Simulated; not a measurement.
# CaO (Fm-3m): Ti_Ca, q = −1

Wanted: the geometry of Ti_Ca at charge −1 in CaO (Fm-3m), and the states that it brings. We take a cell of 54 host atoms with 1 Ca taken out and 1 Ti put in.

Main program and level: unnamed code; plane-wave PAW DFT, r2SCAN; relaxation and single points of a defect supercell at fixed charge in a uniform background.

### 1. The structure

The cell holds 54 atoms: 26 Ca, 27 O and 1 Ti. Its edges and angles: a = 10.173 Å, b = 10.173 Å, c = 10.173 Å, α = 60.0°, β = 60.0°, γ = 60.0°. It derives from CaO (space group Fm-3m). Nearest the centre at fractional (0.667, 0.667, 0.333): Ti51 at 0.00 Å, O28 at 2.40 Å, O44 at 2.40 Å, O32 at 2.40 Å, O34 at 2.40 Å, O46 at 2.40 Å, O50 at 2.40 Å, Ca21 at 3.39 Å. The cell carries charge −1.

Known beforehand: the electronic dielectric constant, 3.85, and the static one, 16.67, computed on the host (DFPT, PBEsol, on the r2SCAN cell), and a cell off the functional's own equilibrium shifts the ionic part.

The cell's shortest repeat is 10.2 Å.

Spin is on, and the cell's moment is fixed at 1 μB.

### 2. Relaxing the atoms, r2SCAN

Random displacements of about 0.05 Å break the site symmetry at the start, so that the relaxation can reach a distorted minimum if there is one. Forces are taken at one point at (¼, ¼, ¼). The cell holds 1 electron more than the neutral one, with a uniform background that keeps it neutral on the whole. The electron count is odd, so at least one spin is unpaired; this run locks the moment at 1 μB.

A first try with fixed occupations did not converge (60 cycles in all, 2.9 min). This run has a Fermi–Dirac width of 0.01 eV.

qm1_M1.relax_smeared/input.yaml reads:

```yaml
crystal:
  lattice:
    - [0.0, 7.19307716, 7.19307716]
    - [7.19307716, 0.0, 7.19307716]
    - [7.19307716, 7.19307716, 0.0]
  atoms:
    - { symbol: Ca, position: [0.0, 0.0, 0.0] }
    - { symbol: O, position: [0.16666667, 0.16666667, 0.16666667] }
    - { symbol: Ca, position: [0.0, 0.0, 0.33333333] }
    - { symbol: O, position: [0.16666667, 0.16666667, 0.5] }
    - { symbol: Ca, position: [0.0, 0.0, 0.66666667] }
    - { symbol: O, position: [0.16666667, 0.16666667, 0.83333333] }
    - { symbol: Ca, position: [0.0, 0.33333333, 0.0] }
    - { symbol: O, position: [0.16666667, 0.5, 0.16666667] }
    - { symbol: Ca, position: [0.0, 0.33333333, 0.33333333] }
    - { symbol: O, position: [0.16666667, 0.5, 0.5] }
    - { symbol: Ca, position: [0.0, 0.33333333, 0.66666667] }
    - { symbol: O, position: [0.16666667, 0.5, 0.83333333] }
    - { symbol: Ca, position: [0.0, 0.66666667, 0.0] }
    - { symbol: O, position: [0.16666667, 0.83333333, 0.16666667] }
    - { symbol: Ca, position: [0.0, 0.66666667, 0.33333333] }
    - { symbol: O, position: [0.16666667, 0.83333333, 0.5] }
    - { symbol: Ca, position: [0.0, 0.66666667, 0.66666667] }
    - { symbol: O, position: [0.16666667, 0.83333333, 0.83333333] }
    - { symbol: Ca, position: [0.33333333, 0.0, 0.0] }
    - { symbol: O, position: [0.5, 0.16666667, 0.16666667] }
    - { symbol: Ca, position: [0.33333333, 0.0, 0.33333333] }
    - { symbol: O, position: [0.5, 0.16666667, 0.5] }
    - { symbol: Ca, position: [0.33333333, 0.0, 0.66666667] }
    - { symbol: O, position: [0.5, 0.16666667, 0.83333333] }
    - { symbol: Ca, position: [0.33333333, 0.33333333, 0.0] }
    - { symbol: O, position: [0.5, 0.5, 0.16666667] }
    - { symbol: Ca, position: [0.33333333, 0.33333333, 0.33333333] }
    - { symbol: O, position: [0.5, 0.5, 0.5] }
    - { symbol: Ca, position: [0.33333333, 0.33333333, 0.66666667] }
    - { symbol: O, position: [0.5, 0.5, 0.83333333] }
    - { symbol: Ca, position: [0.33333333, 0.66666667, 0.0] }
    - { symbol: O, position: [0.5, 0.83333333, 0.16666667] }
    - { symbol: Ca, position: [0.33333333, 0.66666667, 0.33333333] }
    - { symbol: O, position: [0.5, 0.83333333, 0.5] }
    - { symbol: Ca, position: [0.33333333, 0.66666667, 0.66666667] }
    - { symbol: O, position: [0.5, 0.83333333, 0.83333333] }
    - { symbol: Ca, position: [0.66666667, 0.0, 0.0] }
    - { symbol: O, position: [0.83333333, 0.16666667, 0.16666667] }
    - { symbol: Ca, position: [0.66666667, 0.0, 0.33333333] }
    - { symbol: O, position: [0.83333333, 0.16666667, 0.5] }
    - { symbol: Ca, position: [0.66666667, 0.0, 0.66666667] }
    - { symbol: O, position: [0.83333333, 0.16666667, 0.83333333] }
    - { symbol: Ca, position: [0.66666667, 0.33333333, 0.0] }
    - { symbol: O, position: [0.83333333, 0.5, 0.16666667] }
    - { symbol: Ca, position: [0.66666667, 0.33333333, 0.33333333] }
    - { symbol: O, position: [0.83333333, 0.5, 0.5] }
    - { symbol: Ca, position: [0.66666667, 0.33333333, 0.66666667] }
    - { symbol: O, position: [0.83333333, 0.5, 0.83333333] }
    - { symbol: Ca, position: [0.66666667, 0.66666667, 0.0] }
    - { symbol: O, position: [0.83333333, 0.83333333, 0.16666667] }
    - { symbol: Ti, position: [0.66666667, 0.66666667, 0.33333333], spin: 1.0 }
    - { symbol: O, position: [0.83333333, 0.83333333, 0.5] }
    - { symbol: Ca, position: [0.66666667, 0.66666667, 0.66666667] }
    - { symbol: O, position: [0.83333333, 0.83333333, 0.83333333] }
  host:
    repeats: [3, 3, 3]
    atoms:
      - { symbol: Ca, position: [0.0, 0.0, 0.0] }
      - { symbol: O, position: [0.5, 0.5, 0.5] }
total_charge: -1
basis:
  ecutwfc: 500
  xc_grid: 2
hamiltonian:
  xc: r2scan
  pseudopotentials: { kind: paw, paw: { folder: soft_1 } }
kpoints:
  mp_grid: { grid: [1, 1, 1], shift: [0.25, 0.25, 0.25] }
magnetization:
  spin_polarized: true
  initial_magnetization: 1
  spin_locking: { lock_magnetization: hard }
scf:
  occupations: { method: fermi_dirac, width: 0.01 }
  max_iter: 60
output:
  forces: true
  charged_corrections:
    epsilon: 3.85
    static_epsilon: 16.67
    defect_position: [0.666667, 0.666667, 0.333333]
relax:
  f_tol: 0.02
  max_steps: 80
  random_displacement: { amplitude: 0.05, seed: 6067 }
checkpoint:
  write: "../qm1_M1.relax_smeared.run"
  compress: false
  write_wavefunctions: true
  write_every: 100000
```

Run with:

```
$ dft run input.yaml --threads 4 --pin off --max-ram 15073MiB --backend cpu --events-out ev --progress --plain --runs-dir out
```

Numbers of over 12 decimals in the logs are rounded to 6 here.

What it wrote:

```text
[... repeated set-up lines and file paths are left out, and long positions are rounded to six places ...]
Warning: This run holds its total moment fixed (magnetization.spin_locking.lock_magnetization: hard) and mixes its density by anderson or broyden (scf.mixing.algorithm, typed or taken by auto). [...]
Engine: dft, x86_64-unknown-linux-gnu
Pseudopotentials: kind: paw
Pseudopotential: Ca, paw, valence charge 10, recommended cutoff 500 eV (meta_gga), soft_1/Ca.paw
Pseudopotential: O, paw, valence charge 6, recommended cutoff 500 eV (meta_gga), soft_1/O.paw
Pseudopotential: Ti, paw, valence charge 12, recommended cutoff 500 eV (meta_gga), soft_1/Ti.paw
Functional definition: r2SCAN
  parameter k0 = 0.174
  parameter k1 = 0.065
  parameter a1 = 4.9479
  exchange = r2scan_x(k0 = k0, k1 = k1, a1 = a1)
  correlation = r2scan_c
Crystal: 54 atoms, lattice volume = 744.345 Å³
Basis set: ecut = 500 eV, 18883 PW (Γ), exchange–correlation on 150×150×150 points (8 copies of the dense FFT grid, shifted against one another)
Bands: 272, of which v1, the nominal top of the filled ones, is band 218 counted from 1 (217 counted from 0)
Symmetry: 1 space group operations
k-points: 1
Non-local potential: Ca, projectors of the file, l = 0: 3, l = 1: 2, l = 2: 2
Non-local potential: O, projectors of the file, l = 0: 2, l = 1: 2, l = 2: 1
Non-local potential: Ti, projectors of the file, l = 0: 3, l = 1: 2, l = 2: 3, l = 3: 1
PAW form: soft (Blöchl's): semilocal exchange-correlation on the pseudo side does not see the compensation charge
PAW frozen core: Ca, regenerated for the run's functional (the file was generated under x = pbe(κ = 0.804, μ = 0.219515), c = pbe(β = 0.066725))
PAW frozen core: O, regenerated for the run's functional (the file was generated under x = pbe(κ = 0.804, μ = 0.219515), c = pbe(β = 0.066725))
PAW frozen core: Ti, regenerated for the run's functional (the file was generated under x = pbe(κ = 0.804, μ = 0.219515), c = pbe(β = 0.066725))
PAW one-centre angular grid: Ca, 302 points (default); XC on 160 Gauss nodes
PAW one-centre angular grid: O, 302 points (default); XC on 160 Gauss nodes
PAW one-centre angular grid: Ti, 590 points (default); XC on 160 Gauss nodes
Initial density: superposition of atomic densities (chi_scale 0.1, normalization cell, long waves kept (reshape's long-wave potential 0.08 eV rms))
Starting moments: Σ|m| = 1 μB on 1 of 54 sites
Initial wavefunctions: pseudopotential atomic-orbital guess
Functional: x = r2scan, c = r2scan; τ floored in thin density (d = 2e-4 eV/Å³)
SCF iter   1: F=—  HF=-65312.747820 eV  |F-HF|=—  |Δ(HF+E_count)|=         —  Δρ=4.62e-2 (↑4.62e-2 ↓4.55e-2)  dr2=5.92e1  dr2_τ=3.41e-1  dr2_m=3.15e-2  M=1.000 μB ∫|m|=1.313 μB  β_m=1.00  ethr=3.10e-3  ⟨swp⟩=8.5  Hψ=2611  notcnv=0  defer=56
preconditioner: auto → Kerker (q_TF=auto, 2.495 Å⁻¹)  [metal: Δε(μ)=0.014 eV  Ē_g=17.455 eV  σ=0.010 eV  W_gap=0.33  n_scr=180 (ndim 8)  ℏωp=26.4 eV  f_vac=0.000  D(μ)=97.55/eV (n_scr^D=1458)]
spin=Collinear: Kerker preconditioning applied to the charge; magnetization (m = ρ↑ − ρ↓) channel mixes plain (no charge-response kernel on spin).
SCF iter   2: F=—  HF=-65307.707151 eV  |F-HF|=—  |Δ(HF+E_count)|=    5.04e0  Δρ=2.25e-2 (↑2.25e-2 ↓2.22e-2)  dr2=1.63e1  dr2_τ=2.07e-1  dr2_m=9.52e-2  M=1.000 μB ∫|m|=1.797 μB  β_m=1.00  ethr=3.10e-3  ⟨swp⟩=2.0  Hψ=812  notcnv=0  defer=93  κ⁻¹=1.0e0(r=1)
SCF iter   3: F=—  HF=-65306.577515 eV  |F-HF|=—  |Δ(HF+E_count)|=    1.13e0  Δρ=1.22e-2 (↑1.22e-2 ↓1.21e-2)  dr2=4.76e0  dr2_τ=5.26e-2  dr2_m=1.22e-2  M=1.000 μB ∫|m|=1.977 μB  β_m=1.00  ethr=3.10e-3  ⟨swp⟩=2.5  Hψ=1037  notcnv=0  defer=94  κ⁻¹=7.9e-2(r=2)
SCF iter   4: F=—  HF=-65307.636977 eV  |F-HF|=—  |Δ(HF+E_count)|=    1.06e0  Δρ=7.72e-3 (↑7.45e-3 ↓7.72e-3)  dr2=1.83e0  dr2_τ=1.75e-2  dr2_m=1.87e-3  M=1.000 μB ∫|m|=1.905 μB  β_m=1.00  ethr=1.10e-3  ⟨swp⟩=3.0  Hψ=1035  notcnv=0  defer=97  κ⁻¹=2.0e-2(r=3)
SCF iter   5: F=—  HF=-65308.360247 eV  |F-HF|=—  |Δ(HF+E_count)|=   7.23e-1  Δρ=3.24e-3 (↑3.21e-3 ↓3.24e-3)  dr2=1.69e-1  dr2_τ=4.56e-3  dr2_m=2.44e-3  M=1.000 μB ∫|m|=1.882 μB  β_m=1.00  ethr=4.22e-4  ⟨swp⟩=3.0  Hψ=998  notcnv=0  defer=97  κ⁻¹=1.2e-3(r=4)
SCF iter   6: F=—  HF=-65308.397261 eV  |F-HF|=—  |Δ(HF+E_count)|=         —  Δρ=1.68e-3 (↑1.64e-3 ↓1.68e-3)  dr2=5.09e-2  dr2_τ=1.12e-3  dr2_m=2.75e-4  M=1.000 μB ∫|m|=1.915 μB  β_m=1.00  ethr=3.88e-5  ⟨swp⟩=4.5  Hψ=1095  notcnv=0  defer=91
Mixer restart at iter 6: flushing history
SCF iter   7: F=—  HF=-65308.404801 eV  |F-HF|=—  |Δ(HF+E_count)|=   7.54e-3  Δρ=1.21e-3 (↑1.21e-3 ↓1.21e-3)  dr2=2.83e-2  dr2_τ=5.95e-4  dr2_m=9.93e-5  M=1.000 μB ∫|m|=1.905 μB  β_m=1.00  ethr=1.17e-5  ⟨swp⟩=2.0  Hψ=968  notcnv=0  defer=91  κ⁻¹=1.0e0(r=1)
SCF iter   8: F=—  HF=-65308.417324 eV  |F-HF|=—  |Δ(HF+E_count)|=   1.25e-2  Δρ=3.03e-4 (↑3.03e-4 ↓2.60e-4)  dr2=1.79e-3  dr2_τ=2.28e-5  dr2_m=1.38e-4  M=1.000 μB ∫|m|=1.894 μB  β_m=1.00  ethr=6.50e-6  ⟨swp⟩=3.0  Hψ=1000  notcnv=0  defer=91  κ⁻¹=9.5e-3(r=2)
SCF iter   9: F=—  HF=-65308.418404 eV  |F-HF|=—  |Δ(HF+E_count)|=   1.08e-3  Δρ=2.12e-4 (↑2.12e-4 ↓1.62e-4)  dr2=7.29e-4  dr2_τ=8.68e-6  dr2_m=9.69e-5  M=1.000 μB ∫|m|=1.899 μB  β_m=1.00  ethr=4.11e-7  ⟨swp⟩=2.0  Hψ=997  notcnv=0  defer=91  κ⁻¹=2.2e-3(r=3)
SCF iter  10: F=—  HF=-65308.419463 eV  |F-HF|=—  |Δ(HF+E_count)|=   1.06e-3  Δρ=1.89e-4 (↑1.89e-4 ↓1.05e-4)  dr2=1.17e-4  dr2_τ=5.74e-6  dr2_m=1.10e-4  M=1.000 μB ∫|m|=1.903 μB  β_m=1.00  ethr=1.68e-7  ⟨swp⟩=3.0  Hψ=1000  notcnv=0  defer=91  κ⁻¹=5.9e-4(r=4)
SCF iter  11: F=—  HF=-65308.419791 eV  |F-HF|=—  |Δ(HF+E_count)|=   3.29e-4  Δρ=1.86e-4 (↑1.86e-4 ↓9.63e-5)  dr2=7.84e-5  dr2_τ=4.62e-6  dr2_m=1.10e-4  M=1.000 μB ∫|m|=1.903 μB  β_m=1.00  ethr=2.69e-8  ⟨swp⟩=3.0  Hψ=999  notcnv=0  defer=91  κ⁻¹=2.5e-4(r=5)
SCF iter  12: F=—  HF=-65308.420387 eV  |F-HF|=—  |Δ(HF+E_count)|=   5.96e-4  Δρ=1.92e-4 (↑1.92e-4 ↓9.22e-5)  dr2=6.78e-5  dr2_τ=4.62e-6  dr2_m=1.16e-4  M=1.000 μB ∫|m|=1.903 μB  β_m=1.00  ethr=1.80e-8  ⟨swp⟩=3.5  Hψ=1378  notcnv=0  defer=91  κ⁻¹=1.1e-1(r=5)
SCF iter  13: F=—  HF=-65308.424774 eV  |F-HF|=—  |Δ(HF+E_count)|=   4.39e-3  Δρ=3.30e-4 (↑3.30e-4 ↓1.55e-4)  dr2=3.60e-4  dr2_τ=6.56e-5  dr2_m=3.30e-4  M=1.000 μB ∫|m|=1.907 μB  β_m=1.00  ethr=1.56e-8  ⟨swp⟩=4.5  Hψ=1847  notcnv=0  defer=91  κ⁻¹=8.4e-3(r=6)
SCF iter  14: F=—  HF=-65308.416850 eV  |F-HF|=—  |Δ(HF+E_count)|=         —  Δρ=1.29e-3 (↑1.29e-3 ↓9.04e-4)  dr2=3.74e-3  dr2_τ=5.20e-4  dr2_m=7.52e-3  M=1.000 μB ∫|m|=1.906 μB  β_m=1.00  ethr=1.56e-8  ⟨swp⟩=5.0  Hψ=1850  notcnv=0  defer=91
Mixer restart at iter 14: flushing history
[...]
SCF iter   8: F=—  HF=-65309.056457 eV  |F-HF|=—  |Δ(HF+E_count)|=   3.40e-6  Δρ=1.21e-5 (↑1.21e-5 ↓7.89e-6)  dr2=8.27e-7  dr2_τ=3.33e-8  dr2_m=1.84e-7  M=1.000 μB ∫|m|=1.951 μB  β_m=1.00  ethr=9.44e-10  ⟨swp⟩=2.0  Hψ=979  notcnv=0  defer=95  κ⁻¹=1.0e-6(r=7)
SCF iter   9: F=—  HF=-65309.056459 eV  |F-HF|=—  |Δ(HF+E_count)|=   1.25e-6  Δρ=8.57e-6 (↑8.57e-6 ↓3.39e-6)  dr2=2.84e-7  dr2_τ=8.42e-9  dr2_m=1.35e-7  M=1.000 μB ∫|m|=1.951 μB  β_m=1.00  ethr=1.90e-10  ⟨swp⟩=3.0  Hψ=982  notcnv=0  defer=95  κ⁻¹=1.2e-7(r=8)
SCF iter  10: F=—  HF=-65309.056460 eV  |F-HF|=—  |Δ(HF+E_count)|=   1.00e-6  Δρ=6.69e-6 (↑6.69e-6 ↓1.91e-6)  dr2=1.28e-7  dr2_τ=4.23e-9  dr2_m=8.41e-8  M=1.000 μB ∫|m|=1.951 μB  β_m=1.00  ethr=6.52e-11  ⟨swp⟩=3.0  Hψ=1414  notcnv=0  defer=95  κ⁻¹=4.2e-7(r=8)
SCF iter  11: F=—  HF=-65309.056460 eV  |F-HF|=—  |Δ(HF+E_count)|=   4.73e-7  Δρ=5.75e-6 (↑5.75e-6 ↓1.54e-6)  dr2=9.57e-8  dr2_τ=3.00e-9  dr2_m=5.96e-8  M=1.000 μB ∫|m|=1.951 μB  β_m=1.00  ethr=2.95e-11  ⟨swp⟩=3.5  Hψ=1361  notcnv=0  defer=95  κ⁻¹=6.7e-7(r=8)
SCF iter  12: F=—  HF=-65309.056461 eV  |F-HF|=—  |Δ(HF+E_count)|=   7.93e-7  Δρ=3.70e-6 (↑3.70e-6 ↓1.09e-6)  dr2=4.74e-8  dr2_τ=1.26e-9  dr2_m=2.38e-8  M=1.000 μB ∫|m|=1.951 μB  β_m=1.00  ethr=2.20e-11  ⟨swp⟩=4.0  Hψ=1417  notcnv=0  defer=95  κ⁻¹=3.1e-6(r=8)
SCF iter  13: F=—  HF=-65309.056461 eV  |F-HF|=—  |Δ(HF+E_count)|=   4.95e-7  Δρ=1.36e-6 (↑1.36e-6 ↓6.97e-7)  dr2=1.13e-8  dr2_τ=3.21e-10  dr2_m=2.48e-9  M=1.000 μB ∫|m|=1.951 μB  β_m=1.00  ethr=1.09e-11  ⟨swp⟩=4.0  Hψ=1417  notcnv=0  defer=95  κ⁻¹=3.2e-6(r=8)
SCF iter  14: F=-65309.056461 eV  HF=-65309.056461 eV  |F-HF|=5.60e-10  |Δ(HF+E_count)|=   5.05e-8  Δρ=5.08e-7 (↑4.51e-7 ↓5.08e-7)  dr2=5.00e-9  dr2_τ=1.02e-10  dr2_m=8.97e-11  M=1.000 μB ∫|m|=1.951 μB  ethr=2.60e-12  ⟨swp⟩=1.0  Hψ=1969  notcnv=0
SCF 5 converged in 14 iterations: F = -65309.056461 eV  dr2 = 5.00e-9
relax step   5: F+E_penalty+E_count = -65309.05646147 eV  Δ(F+E_penalty+E_count) = -2.151e-2 eV  max|allowed force component| = 1.847e-2 eV/Å  Δτ_max = 0.0171 Å  (14 SCF iters, accepted)
NSCF: frozen V_eff on 1 k-points
the band table was solved once a step of the walk had ended and its energy, with any forces and stress, was formed, with the checks that follow a solve (2287 applications of the Hamiltonian). They found nothing against the state; [...]
iter 1 solved again at ethr=1.00e-12 eV; its pass at ethr=3.10e-3 eV (dr2=2.37e-9 eV) is discarded
SCF iter   1: F=—  HF=-65309.056461 eV  |F-HF|=—  |Δ(HF+E_count)|=         —  Δρ=4.84e-7 (↑4.84e-7 ↓4.58e-7)  dr2=2.42e-9  dr2_τ=9.97e-11  dr2_m=2.13e-10  M=1.000 μB ∫|m|=1.951 μB  β_m=1.00  ethr=1.00e-12  ⟨swp⟩=2.0  Hψ=1945  notcnv=0
SCF iter   2: F=-65309.056461 eV  HF=-65309.056461 eV  |F-HF|=8.66e-10  |Δ(HF+E_count)|=  1.67e-10  Δρ=3.57e-7 (↑3.43e-7 ↓3.57e-7)  dr2=2.56e-9  dr2_τ=5.25e-11  dr2_m=1.80e-11  M=1.000 μB ∫|m|=1.951 μB  ethr=1.00e-12  ⟨swp⟩=1.0  Hψ=1531  notcnv=0
SCF 6 converged in 2 iterations: F = -65309.056461 eV  dr2 = 2.56e-9
NSCF: frozen V_eff on 1 k-points
the band table was solved once a step of the walk had ended and its energy, with any forces and stress, was formed, with the checks that follow a solve (1747 applications of the Hamiltonian). They found nothing against the state; [...]
SCF converged after 2 iterations
Stability not checked: this state was not tested for a lower state beside it, because the mixer in use, unlike msr1, does not test its closes by its own steps (another_mixer; see scf.mixing.algorithm and scf.lower_state_search)
Magnetization: 1.0000 μB (218.0000 up, 217.0000 down)
Absolute magnetization: 2.0410 μB (∫|ρ↑−ρ↓|, with the PAW one-centre terms)
Spin contamination: 1.0046 ħ² per cell (⟨S²⟩ above its minimum at these occupations)
Per-site moments (μB) at R_I (Å): [(-0.00190091, 0.986734), (1.221430104719227e-5, 0.986780), (-0.00172229, 0.987654), [... 51 left out ...]
Free energy (F): -65309.056461 eV
Harris-Foulkes:  -65309.056461 eV  (|F-HF|=8.66e-10)
Internal energy: -65309.056461 eV  (E = F + TS)
E sigma→0 (E₀):  -65309.056461 eV
Fermi energy:    11.811668 (↑ 11.559658, ↓ 11.855960) eV
--- Per-component energies (eV) ---
  E_band       = -3123.031169
  E_kinetic    = 11558.703700
  E_local      = -24409.956682  (includes V_loc(G=0)·N_el)
  E_nonlocal   = 3790.813224
  E_hartree    = 8176.226672
  E_xc         = -5394.771570
  E_vxc        = -7683.927993  (∫ρ·V_xc dr)
  E_paw        = -28148.199501  (= ΣΔE_a)
  E_vpaw       = -3203.783162  (= ΣTr[D̂ρ^β])
  E_aug_tail   = 0.007191  (compensation charges beyond the density's cutoff)
  E_vtau       = 472.658357  (kinetic-family band-sum trace: ∫τ·v_τ [+ j·A + Jᵃ·Aᵃ] dr)
  E_ewald      = -30875.026325
  E_core_change = -6.853171  (= ΣΔE_core)
  E_smearing   = -0.000000  (= −TS)
  E_closure    = -0.000000  (closes the sum)
  E_deformation_potential = -19.260106  (in the stress; not in F)
  Σ components = -65309.056461   (vs F -65309.056461, Δ=0.00e0)
--- Forces (eV/Å), atoms counted from 1 ---
  atom   1  Ca    -0.01125613    -0.01271492     0.00172378
  atom   2  O      0.00426978     0.00576217     0.00561053
  [... 25 atoms left out ...]
  atom  28  O     -0.01142553    -0.01163861    -0.00394343
  [... 3 atoms left out ...]
  atom  32  O      0.00242877    -0.00307508    -0.00823925
  atom  33  Ca     0.00330686     0.00110673     0.00232369
  atom  34  O      0.00169359    -0.00003552     0.01222913
  atom  35  Ca     0.00194798     0.00690217    -0.00167660
  [... 8 atoms left out ...]
  atom  44  O      0.00360882     0.00021168    -0.00785965
  atom  45  Ca     0.00474592     0.00613127     0.00820937
  atom  46  O      0.00000713     0.00138565     0.01186022
  [... 3 atoms left out ...]
  atom  50  O      0.00513500     0.00980377    -0.00165316
  atom  51  Ti     0.00337719     0.00168428     0.00339934
  [... 3 atoms left out ...]
  max |Σ_I F_I| component: 4.51e-2 eV/Å
--- Charged-cell corrections in eV (Makov–Payne, q = -1.000 e, ε = 16.670) ---
  F (periodic)     = -65309.056461  (uncorrected; the corrections below are reported, never added to it)
  E_corr1          = +0.137647  (monopole, q²α_M/2εL)
  F Makov-Payne    = -65308.918814  (F + E_corr1; no measured alignment; for a localised charge, not one spread in a band: unchecked)
  no potential alignment in this run, which stands beside a crystal: run the host's input off dft write-host-input, and read the two finished runs by dft place-levels (neither reads a slab, a wire or a sheet, whose cell leaves a vacuum)
--- Band table (eV) ---
  k-point 0 ↑: bands = ["-48.1677", "-31.6101", "-31.5694", "-31.5563", [... 264 left out ...] "15.6032", "15.8018", "15.8026", "15.8325"]
  k-point 0 ↓: bands = ["-47.2092", "-31.6124", "-31.5717", "-31.5589", [... 264 left out ...] "15.6233", "15.8126", "15.8228", "15.8238"]
--- Relaxed structure (5 steps of the walk, 3 accepted, 0 SCFs on fresh bases) ---
  F+E_penalty+E_count = -65309.05646147 eV   max|allowed force component| = 1.847e-2 eV/Å
  atoms:
    - { symbol: Ca, position: [-0.000235, 0.000284, 4.204433701097446e-5] }
    - { symbol: O, position: [0.166616, 0.167180, 0.166091] }
    [... 25 atoms left out ...]
    - { symbol: O, position: [0.503126, 0.503582, 0.497929] }
    [... 3 atoms left out ...]
    - { symbol: O, position: [0.503286, 0.831893, 0.169326] }
    - { symbol: Ca, position: [0.337768, 0.667302, 0.333175] }
    - { symbol: O, position: [0.502166, 0.830844, 0.496940] }
    - { symbol: Ca, position: [0.336730, 0.667304, 0.663176] }
    [... 8 atoms left out ...]
    - { symbol: O, position: [0.831493, 0.503602, 0.169297] }
    - { symbol: Ca, position: [0.666759, 0.338115, 0.333167] }
    - { symbol: O, position: [0.830393, 0.502607, 0.496965] }
    [... 3 atoms left out ...]
    - { symbol: O, position: [0.830485, 0.831097, 0.168385] }
    - { symbol: Ti, position: [0.666783, 0.667224, 0.333139] }
    [... 3 atoms left out ...]
```

The job ended after 4.7 min (4 threads of Intel Xeon Platinum 8559C (Emerald Rapids), shared host; peak memory 3.3 GiB).

(Part 1 of 2 ends here.)

[Logs are printed without paths, hosts, clocks, repeated set-up lines and the standing remarks that a program may print on its own settings, such as how far it seeks lower states.]

[Hosts, paths, dates, database ids (printed as entryN), source tags and the programs' standing remarks are cut or masked in the printed files.]

[A defect's name tells the site on which it was built; relaxed atoms can leave that site.]

[For some hosts the program warned that the k-mesh of the response run may be too coarse for force constants and the static dielectric constant; such warnings are not shown here.]
